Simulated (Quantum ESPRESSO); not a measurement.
# PbSe (Clausthalite): phonons by level of theory, part 3 of 5

Wanted: the same phonon run on PbSe (Clausthalite) at several levels.

Quantum ESPRESSO 7.5; DFT LDA, scalar-relativistic, plane waves, GBRV ultrasoft pseudopotentials.

So far. Step 6 (Modes with the sum rule): The rule also moves an optical mode by 0.5 cm⁻¹. Step 10 (Linear response at Γ, PBE, GBRV ultrasoft): The acoustic modes at Γ come out as far as 1.0 cm⁻¹ from zero, where they should vanish, a small numerical error; the Born charges miss their sum rule by 4.7e-4 e, which is good.

## 11. Zone-centre analysis, PBE, GBRV ultrasoft

Level of this step: DFT PBE, scalar-relativistic, plane waves, GBRV ultrasoft pseudopotentials (Quantum ESPRESSO).

File dynmat.in:

```
 &input
    fildyn='g.dyn',
    asr='simple',
    fileig='dynmat.eig',
    lperm=.true.,
 /
```

Launch:

```sh
$ dynmat.x -in dynmat.in > dynmat.out
```

Log:

```text
[banners, grids, parts of the stress and lines that vanish by symmetry left out]
[banner, memory and clock lines left out]
Program DYNMAT v.7.5

     Reading Dynamical Matrix from file g.dyn
     ...Force constants read
     ...epsilon and Z* read
     A direction for q was not specified:TO-LO splitting will be absent

     Polarizability (A^3 units)
     multiply by 0.132723 for Clausius-Mossotti correction
        93.484732    0.000000    0.000000
         0.000000   93.484732    0.000000
[...]
IR activities are in (D/A)^2/amu units

# mode   [cm-1]    [THz]      IR
    1     -0.00   -0.0000    0.0000
    2     -0.00   -0.0000    0.0000
    3     -0.00   -0.0000    0.0000
    4     30.83    0.9242    9.1474
    5     30.83    0.9242    9.1474
    6     30.83    0.9242    9.1474

Electronic dielectric permittivity tensor (relative, adimensional)
[...]
... with zone-center polar mode contributions
[...]
0.000000  363.131385    0.000000
         0.000000    0.000000  363.131385
```

Wall time 0.64 s (1 thread of Intel Xeon Platinum 8259CL at 2.50GHz (Skylake/Cascade Lake), shared host).

Numbers from this step:

```yaml
highest_optical_zone_centre_mode_no_lo_to_term: 30.83 cm⁻¹
lowest_optical_zone_centre_mode: 30.83 cm⁻¹
mean_static_dielectric_constant: 363.1
```

Unit eigenvectors of the mass-weighted matrix after the sum rule; no LO-TO term. The modes at Γ (shares of kinetic energy by element, %):

```
mode  frequency (cm⁻¹)  symmetry  Pb %  Se %
   1               0.0  acoustic    72    28
   2               0.0  acoustic    72    28
   3               0.0  acoustic    72    28
   4              30.8       T1u    28    72
   5              30.8       T1u    28    72
   6              30.8       T1u    28    72
```

With PBE and GBRV ultrasoft the highest optical mode lies at 31 cm⁻¹, -25.3 % from the first level, in a cell 9.0 % larger.

## 12. Check by a frozen phonon, PBE, GBRV ultrasoft

The atoms are moved along one mode, by 0.015 Å at most in any Cartesian component, and the restoring forces give its frequency without the response code: a check of the response kernel of this functional.

File frozen.in:

```
 &control
    calculation='scf',
    prefix='x',
    outdir='./tmp',
    pseudo_dir='./pseudo',
    tprnfor=.true.,
 /
 &system
    ibrav=0,
    nat=2,
    ntyp=2,
    ecutwfc=40.0,
    ecutrho=240.0,
    occupations='fixed',
    nbnd=12,
 /
 &electrons
    conv_thr=1.0d-11,
    mixing_beta=0.7,
    electron_maxstep=100,
 /
ATOMIC_SPECIES
 Pb    207.2000  Pb.upf
 Se     78.9710  Se.upf
CELL_PARAMETERS angstrom
    -3.105960625    0.000000000    3.105960625
     0.000000000    3.105960625    3.105960625
    -3.105960625    3.105960625    0.000000000
ATOMIC_POSITIONS crystal
 Pb     0.000920308  -0.000920308   0.000920308
 Se     0.497585288   0.502414712   0.497585288
K_POINTS automatic
 12 12 12 0 0 0
```

Launch:

```sh
$ OMP_NUM_THREADS=1 mpirun -n 4 pw.x -nk 4 -in frozen.in > frozen.out
```

Log:

```text
[banner, memory and clock lines left out]
Program PWSCF v.7.5

     Message from routine setup:
     using ibrav=0 with symmetry is DISCOURAGED, use correct ibrav instead

     G-vector sticks info

     bravais-lattice index     =            0
     lattice parameter (alat)  =       8.3006  a.u.
     unit-cell volume          =     404.4031 (a.u.)^3
     number of atoms/cell      =            2
     number of atomic types    =            2
     number of electrons       =        20.00
     number of Kohn-Sham states=           12
     kinetic-energy cutoff     =      40.0000  Ry
     charge density cutoff     =     240.0000  Ry
     scf convergence threshold =      1.0E-11
     mixing beta               =       0.7000
     number of iterations used =            8  plain     mixing
     Exchange-correlation= SLA  PW   PBE  PBE
                           (   1   4   3   4   0   0   0)

     celldm(1)=   8.300606  celldm(2)=   0.000000  celldm(3)=   0.000000
     celldm(4)=   0.000000  celldm(5)=   0.000000  celldm(6)=   0.000000

     crystal axes: (cart. coord. in units of alat)
               a(1) = (  -0.707107   0.000000   0.707107 )
               a(2) = (   0.000000   0.707107   0.707107 )
               a(3) = (  -0.707107   0.707107   0.000000 )

     reciprocal axes: (cart. coord. in units 2 pi/alat)
               b(1) = ( -0.707107 -0.707107  0.707107 )
               b(2) = (  0.707107  0.707107  0.707107 )
               b(3) = ( -0.707107  0.707107 -0.707107 )

     PseudoPot. # 1 for Pb read from file:
     ./pseudo/Pb.upf
     Pseudo is Ultrasoft + core correction, Zval = 14.0
     Using radial grid of  899 points,  6 beta functions with:
                l(1) =   0
                l(2) =   0
                l(3) =   1
                l(4) =   1
                l(5) =   2
                l(6) =   2
     Q(r) pseudized with  6 coefficients,  rinner =    1.000   1.000   1.000
                                                       1.000   1.000

     PseudoPot. # 2 for Se read from file:
     ./pseudo/Se.upf
     Pseudo is Ultrasoft + core correction, Zval =  6.0
     Using radial grid of  877 points,  6 beta functions with:
                l(1) =   0
                l(2) =   0
                l(3) =   1
                l(4) =   1
                l(5) =   2
                l(6) =   2
     Q(r) pseudized with  8 coefficients,  rinner =    1.300   1.300   1.300
                                                       1.300   1.300

     atomic species   valence    mass     pseudopotential
     Pb               14.00   207.20000     Pb( 1.00)
     Se                6.00    78.97100     Se( 1.00)

      8 Sym. Ops. (no inversion) found

   Cartesian axes

     site n.     atom                  positions (alat units)
         1        Pb     tau(   1) = (  -0.0013015  -0.0000000  -0.0000000  )
         2        Se     tau(   2) = (  -0.7036919   0.7071068   0.7071068  )

     number of k points=   163

     Number of k-points >= 100: set verbosity='high' to print them.

     Dense  grid:    25509 G-vectors     FFT dimensions: (  45,  45,  45)

     Smooth grid:    13803 G-vectors     FFT dimensions: (  36,  36,  36)

     Check: negative core charge=   -0.000003

     Initial potential from superposition of free atoms

     starting charge      19.9976, renormalised to      20.0000

     negative rho (up, down):  1.565E-02 0.000E+00
     Starting wfcs are   13 randomized atomic wfcs

     per-process dynamical memory:    41.3 Mb

     Self-consistent Calculation

     iteration #  1     ecut=    40.00 Ry     beta= 0.70
     Davidson diagonalization with overlap
     ethr =  1.00E-02,  avg # of iterations =  2.2

     Threshold (ethr) on eigenvalues was too large:
     Diagonalizing with lowered threshold

     Davidson diagonalization with overlap
     ethr =  4.46E-04,  avg # of iterations =  1.5

     negative rho (up, down):  1.470E-02 0.000E+00

     total energy              =    -207.80646769 Ry
     estimated scf accuracy    <       0.08683716 Ry

     iteration #  2     ecut=    40.00 Ry     beta= 0.70
     Davidson diagonalization with overlap
     ethr =  4.34E-04,  avg # of iterations =  2.7

     negative rho (up, down):  1.514E-02 0.000E+00

     total energy              =    -207.82910130 Ry
     estimated scf accuracy    <       0.06299592 Ry

     iteration #  3     ecut=    40.00 Ry     beta= 0.70
     Davidson diagonalization with overlap
     ethr =  3.15E-04,  avg # of iterations =  2.0

     negative rho (up, down):  1.505E-02 0.000E+00

     total energy              =    -207.84246477 Ry
     estimated scf accuracy    <       0.00034939 Ry

     iteration #  4     ecut=    40.00 Ry     beta= 0.70
     Davidson diagonalization with overlap
     c_bands:  1 eigenvalues not converged
     c_bands:  1 eigenvalues not converged
     ethr =  1.75E-06,  avg # of iterations =  5.9

     negative rho (up, down):  1.508E-02 0.000E+00

     total energy              =    -207.84257816 Ry
     estimated scf accuracy    <       0.00004282 Ry

     iteration #  5     ecut=    40.00 Ry     beta= 0.70
     Davidson diagonalization with overlap
     ethr =  2.14E-07,  avg # of iterations =  7.4

     negative rho (up, down):  1.513E-02 0.000E+00

     total energy              =    -207.84261097 Ry
     estimated scf accuracy    <       0.00000441 Ry

     iteration #  6     ecut=    40.00 Ry     beta= 0.70
     Davidson diagonalization with overlap
     ethr =  2.21E-08,  avg # of iterations =  5.4

     negative rho (up, down):  1.520E-02 0.000E+00

     total energy              =    -207.84261332 Ry
     estimated scf accuracy    <       0.00000081 Ry

     iteration #  7     ecut=    40.00 Ry     beta= 0.70
     Davidson diagonalization with overlap
     ethr =  4.04E-09,  avg # of iterations =  5.0

     negative rho (up, down):  1.519E-02 0.000E+00

     total energy              =    -207.84261364 Ry
     estimated scf accuracy    <       0.00000004 Ry

     iteration #  8     ecut=    40.00 Ry     beta= 0.70
     Davidson diagonalization with overlap
     ethr =  2.24E-10,  avg # of iterations =  5.9

     negative rho (up, down):  1.519E-02 0.000E+00

     total energy              =    -207.84261369 Ry
     estimated scf accuracy    <          5.4E-09 Ry

     iteration #  9     ecut=    40.00 Ry     beta= 0.70
     Davidson diagonalization with overlap
     ethr =  2.72E-11,  avg # of iterations =  5.3

     negative rho (up, down):  1.519E-02 0.000E+00

     total energy              =    -207.84261369 Ry
     estimated scf accuracy    <          3.4E-09 Ry

     iteration # 10     ecut=    40.00 Ry     beta= 0.70
     Davidson diagonalization with overlap
     ethr =  1.70E-11,  avg # of iterations =  2.2

     negative rho (up, down):  1.519E-02 0.000E+00

     total energy              =    -207.84261369 Ry
     estimated scf accuracy    <          1.2E-10 Ry

     iteration # 11     ecut=    40.00 Ry     beta= 0.70
     Davidson diagonalization with overlap
     ethr =  6.04E-13,  avg # of iterations =  8.0

     negative rho (up, down):  1.519E-02 0.000E+00

     total energy              =    -207.84261369 Ry
     estimated scf accuracy    <          2.6E-11 Ry

     iteration # 12     ecut=    40.00 Ry     beta= 0.70
     Davidson diagonalization with overlap
     ethr =  1.30E-13,  avg # of iterations =  2.3

     negative rho (up, down):  1.519E-02 0.000E+00

     End of self-consistent calculation

     Number of k-points >= 100: set verbosity='high' to print the bands.

     highest occupied, lowest unoccupied level (ev):     7.4896    7.9255

!    total energy              =    -207.84261369 Ry
     estimated scf accuracy    <          9.0E-12 Ry

     The total energy is the sum of the following terms:
     one-electron contribution =     -42.07316682 Ry
     hartree contribution      =      33.49985103 Ry
     xc contribution           =     -93.06216451 Ry
     ewald contribution        =    -106.20713339 Ry

     convergence has been achieved in  12 iterations

     negative rho (up, down):  1.519E-02 0.000E+00

     Forces acting on atoms (cartesian axes, Ry/au):

     atom    1 type  1   force =     0.00016560    0.00000000   -0.00000000
     atom    2 type  2   force =    -0.00016560   -0.00000000    0.00000000

     Total force =     0.000234     Total SCF correction =     0.000003

     XML data file, charge density, pseudopotentials, collected wavefunctions
```

It took 31 s on 4 MPI ranks.

This step gave:

```yaml
gap_on_the_k_mesh: 0.4359 eV
frequency_from_the_forces: 31.3 cm⁻¹
frequency_from_linear_response: 30.8 cm⁻¹
```

The forces give 31.3 cm⁻¹ against 30.8 cm⁻¹ from linear response after the sum rule.

## 13. Relaxation, Wu-Cohen GGA, GBRV ultrasoft

The potential files stay those of the level before; they were made for another functional, which input_dft overrides.

This step: DFT Wu-Cohen GGA, scalar-relativistic, plane waves, GBRV ultrasoft pseudopotentials (Quantum ESPRESSO 7.5).

File relax.in:

```
 &control
    calculation='vc-relax',
    prefix='x',
    outdir='./tmp',
    pseudo_dir='./pseudo',
    tprnfor=.true.,
    tstress=.true.,
    forc_conv_thr=2.0d-05,
    etot_conv_thr=1.0d-07,
    nstep=40,
 /
 &system
    ibrav=0,
    nat=2,
    ntyp=2,
    ecutwfc=48,
    ecutrho=288.0,
    input_dft='wc',
    occupations='smearing',
    smearing='gaussian',
    degauss=0.002,
 /
 &electrons
    conv_thr=1.0d-11,
    mixing_beta=0.7,
    electron_maxstep=100,
 /
 &ions
 /
 &cell
    press_conv_thr=0.2,
 /
ATOMIC_SPECIES
 Pb    207.2000  Pb.upf
 Se     78.9710  Se.upf
CELL_PARAMETERS angstrom
    -3.018201426    0.000000000    3.018201426
     0.000000000    3.018201426    3.018201426
    -3.018201426    3.018201426    0.000000000
ATOMIC_POSITIONS crystal
 Pb     0.000000000   0.000000000   0.000000000
 Se     0.500000000   0.500000000   0.500000000
K_POINTS automatic
 12 12 12 0 0 0
```

Launch:

```sh
$ OMP_NUM_THREADS=1 mpirun -n 4 pw.x -nk 4 -in relax.in > relax.out
```

Log:

```text
[banners, grids, parts of the stress and lines that vanish by symmetry left out]
[banner, memory and clock lines left out]
Program PWSCF v.7.5

[...]
Exchange-correlation= WC
                           (   1   4  11   4   0   0   0)
[...]
kinetic-energy cutoff     =      48.0000  Ry
     charge density cutoff     =     288.0000  Ry
     scf convergence threshold =      1.0E-11
[...]
energy convergence thresh.=      1.0E-07
     force convergence thresh. =      2.0E-05
     press convergence thresh. =      2.0E-01
     Exchange-correlation= WC
                           (   1   4  11   4   0   0   0)
[...]
48 Sym. Ops., with inversion, found
[...]
number of k points=    72  Gaussian smearing, width (Ry)=  0.0020
[...]
End of self-consistent calculation
[...]
the Fermi energy is     8.7400 ev
[...]
48 Sym. Ops., with inversion, found
[...]
number of k points=    72  Gaussian smearing, width (Ry)=  0.0020
[...]
c_bands:  2 eigenvalues not converged
     c_bands:  2 eigenvalues not converged
     c_bands:  1 eigenvalues not converged
     c_bands:  1 eigenvalues not converged
     c_bands:  1 eigenvalues not converged
     c_bands:  1 eigenvalues not converged
[...]
End of self-consistent calculation
[...]
the Fermi energy is     8.2585 ev
!    total energy              =    -207.52308642 Ry
[...]
convergence has been achieved in  10 iterations
[...]
atom    1 type  1   force =    -0.00000000   -0.00000000   -0.00000000
     atom    2 type  2   force =     0.00000000    0.00000000    0.00000000
     Total force =     0.000000     Total SCF correction =     0.000000
[...]
total   stress  (Ry/bohr**3)                   (kbar)     P=        0.07
[...]
XML data file, charge density, pseudopotentials, collected wavefunctions
```

It took 87 s on 4 MPI ranks.

Step by step:

```
step  energy less that of the first step (eV)  largest force (eV/Å)  pressure (GPa)  volume (Å³)
   1                                   0.0000                0.0000            1.87        54.99
   2                                  -0.0052                0.0000            1.28        55.51
   3                                  -0.0087                0.0000            0.67        56.10
   4                                  -0.0101                0.0000            0.02        56.74
   5                                  -0.0101                0.0000            0.00        56.76
   6                                  -0.0101                0.0000            0.00        56.76
   7                                  -0.0107                0.0000            0.01        56.76
```

```
conventional cell, symmetrised  before  after  change
                         a (Å)   6.036  6.101  +1.1 %
                         b (Å)   6.036  6.101  +1.1 %
                         c (Å)   6.036  6.101  +1.1 %
              volume (Å³/atom)   27.49  28.38  +3.2 %
```

Final coordinates:

```cif
data_structure
_symmetry_space_group_name_H-M 'P 1'
_symmetry_Int_Tables_number 1
_cell_length_a 4.3139
_cell_length_b 4.3139
_cell_length_c 4.3139
_cell_angle_alpha 60.000
_cell_angle_beta 60.000
_cell_angle_gamma 60.000
_cell_volume 56.76
loop_
_atom_site_label
_atom_site_type_symbol
_atom_site_fract_x
_atom_site_fract_y
_atom_site_fract_z
_atom_site_occupancy
Pb1 Pb 0.00000 0.00000 0.00000 1
Se2 Se 0.50000 0.50000 0.50000 1
```

Numbers from this step:

```yaml
volume_per_atom: 28.38 Å³
pressure: 0.007000 GPa
gap_on_the_k_mesh: 0.1568 eV
```

The volume changes by +3.2 % from the cell with which this run began.

## 14. Self-consistent run for the response, Wu-Cohen GGA, GBRV ultrasoft

File scf.in:

```
 &control
    calculation='scf',
    prefix='x',
    outdir='./tmp',
    pseudo_dir='./pseudo',
    tprnfor=.true.,
    tstress=.true.,
 /
 &system
    ibrav=0,
    nat=2,
    ntyp=2,
    ecutwfc=40.0,
    ecutrho=240.0,
    input_dft='wc',
    occupations='smearing',
    smearing='gaussian',
    degauss=0.002,
 /
 &electrons
    conv_thr=1.0d-12,
    mixing_beta=0.7,
    electron_maxstep=100,
 /
ATOMIC_SPECIES
 Pb    207.2000  Pb.upf
 Se     78.9710  Se.upf
CELL_PARAMETERS angstrom
    -3.050353075    0.000000000    3.050353075
     0.000000000    3.050353075    3.050353075
    -3.050353075    3.050353075    0.000000000
ATOMIC_POSITIONS crystal
 Pb     0.000000000   0.000000000   0.000000000
 Se     0.500000000   0.500000000   0.500000000
K_POINTS automatic
 12 12 12 0 0 0
```

Launch:

```sh
$ OMP_NUM_THREADS=1 mpirun -n 4 pw.x -nk 4 -in scf.in > scf.out
```

Log:

```text
[banners, grids, parts of the stress and lines that vanish by symmetry left out]
[banner, memory and clock lines left out]
Program PWSCF v.7.5

[...]
Exchange-correlation= WC
                           (   1   4  11   4   0   0   0)
[...]
kinetic-energy cutoff     =      40.0000  Ry
     charge density cutoff     =     240.0000  Ry
     scf convergence threshold =      1.0E-12
[...]
Exchange-correlation= WC
                           (   1   4  11   4   0   0   0)
[...]
48 Sym. Ops., with inversion, found
[...]
number of k points=    72  Gaussian smearing, width (Ry)=  0.0020
[...]
End of self-consistent calculation
[...]
the Fermi energy is     8.2587 ev
!    total energy              =    -207.52269848 Ry
[...]
convergence has been achieved in  12 iterations
[...]
atom    1 type  1   force =    -0.00000000    0.00000000   -0.00000000
     atom    2 type  2   force =    -0.00000000   -0.00000000    0.00000000
     Total force =     0.000000     Total SCF correction =     0.000000
[...]
total   stress  (Ry/bohr**3)                   (kbar)     P=        0.19
[...]
XML data file, charge density, pseudopotentials, collected wavefunctions
```

The job ended after 19 s (4 MPI ranks).

This step gave:

- pressure: 0.019 GPa

## 15. Zone-centre response, Wu-Cohen GGA, GBRV ultrasoft

It starts from a fresh copy of the ground state of step 14.

File ph.in:

```
phonons
 &inputph
    prefix='x',
    outdir='./tmp',
    fildyn='g.dyn',
    tr2_ph=1.0d-18,
    alpha_mix(1)=0.4,
    nmix_ph=8,
 /
0.000000000000 0.000000000000 0.000000000000
```

Launch:

```sh
$ OMP_NUM_THREADS=1 mpirun -n 4 ph.x -nk 4 -in ph.in > ph.out
```

Log:

```text
[banners, grids, parts of the stress and lines that vanish by symmetry left out]
[banner, memory and clock lines left out]
Program PHONON v.7.5

[...]
Exchange-correlation= WC
                           (   1   4  11   4   0   0   0)
[...]
kinetic-energy cut-off    =      40.0000  Ry
     charge density cut-off    =     240.0000  Ry
     convergence threshold     =      1.0E-18
[...]
Exchange-correlation= WC
                           (   1   4  11   4   0   0   0)
[...]
q = (   0.0000000   0.0000000   0.0000000 )
     49 Sym.Ops. (with q -> -q+G )
     G cutoff =  403.9982  (  23973 G-vectors)     FFT grid: ( 45, 45, 45)
     G cutoff =  269.3322  (  13107 G-vectors)  smooth grid: ( 36, 36, 36)
     number of k points=    72  Gaussian smearing, width (Ry)=  0.0020
[...]
Mode symmetry, O_h (m-3m)  point group:
[...]
Representation #   1 modes #   1   2   3
[...]
End of self-consistent calculation
     Convergence has been achieved
     Representation #   2 modes #   4   5   6
[...]
End of self-consistent calculation
     Convergence has been achieved
[...]
q = (    0.000000000   0.000000000   0.000000000 )
[...]
freq (    1) =      -0.014445 [THz] =      -0.481820 [cm-1]
     freq (    2) =      -0.014445 [THz] =      -0.481820 [cm-1]
     freq (    3) =      -0.014445 [THz] =      -0.481820 [cm-1]
     freq (    4) =       1.498901 [THz] =      49.997957 [cm-1]
     freq (    5) =       1.498901 [THz] =      49.997957 [cm-1]
     freq (    6) =       1.498901 [THz] =      49.997957 [cm-1]
[...]
Mode symmetry, O_h (m-3m)  point group:
     freq (   1-   3) =         -0.5  [cm-1]   --> T_1u G_15  G_4- I
     freq (   4-   6) =         50.0  [cm-1]   --> T_1u G_15  G_4- I
```

The job ended after 3.8 min (4 MPI ranks).

Read from the output:

| Quantity | Value |
| --- | --- |
| largest acoustic frequency at the zone centre before the sum rule | -0.48 cm⁻¹ |
| highest optical zone-centre mode (no LO-TO term) | 50 cm⁻¹ |
| lowest optical zone-centre mode | 50 cm⁻¹ |

The acoustic modes at Γ come out as far as 0.5 cm⁻¹ from zero, where they should vanish, a small numerical error.

(Continued in part 4 of 5.)

[Host names and launcher messages were left out of these logs when they were recorded.]

[Logs are printed without paths, hosts, clocks, repeated set-up lines and the standing remarks that a program may print on its own settings, such as how far it seeks lower states.]

[Hosts, paths, dates, database ids (printed as entryN), source tags and the programs' standing remarks are cut or masked in the printed files.]
